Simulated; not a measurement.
Rows from a G0W0 calculation on P2Ru (Pnnm) (G0W0 on LDA, plane waves, PAW; PAW set soft_1; 4×4×6 mesh, 555 empty bands, screening to 200 eV, PAW set soft_1 files), in eV. Spin-orbit coupling is left out.

```csv
row,Σx,Σc,Vxc,Z
A,-11.13,-3.85,-15.09,0.76
B,-15.96,-3.07,-19.33,0.75
C,-10.60,-4.80,-15.57,0.75
D,-25.37,3.08,-22.42,0.72
E,-12.07,-4.01,-16.27,0.76
F,-27.48,3.27,-24.43,0.72
```

Which rows are filled states and which are empty ones, and how can one tell?

Filled: D and F. Empty: A, B, C and E. The sign of Σc tells: for a filled state bare exchange, which holds its interaction with itself, lies below Vxc (Σx − Vxc is -3.0 eV or lower here) and screening gives part back as a positive Σc. For an empty state Σx lies above Vxc (+3.4 eV or more) and the Coulomb hole leaves Σc negative.

Cost of the run (G0W0, LDA, P2Ru, 6 atoms, k-mesh 4×4×6, cutoff 420 eV, 555 empty bands, screening cutoff 200 eV, contour deformation): 29 s of wall time on 1 × NVIDIA GB200 (shared by up to 2 runs) with 24 threads of Arm Neoverse V2, shared host.

[Paths, hosts, dates, memory and timing lines, banners, echoed tables and standing remarks are left out of the program output.]

[Logs are printed without paths, hosts, clocks, repeated set-up lines and the standing remarks that a program may print on its own settings, such as how far it seeks lower states.]

[Runs of the session that timed out or met a known fault of the program may be left out.]

[Cells called generated may have been cut or substituted from an entry of the Crystallography Open Database or the Materials Project.]

[Hosts, paths, dates, database ids (printed as entryN), source tags and the programs' standing remarks are cut or masked in the printed files.]
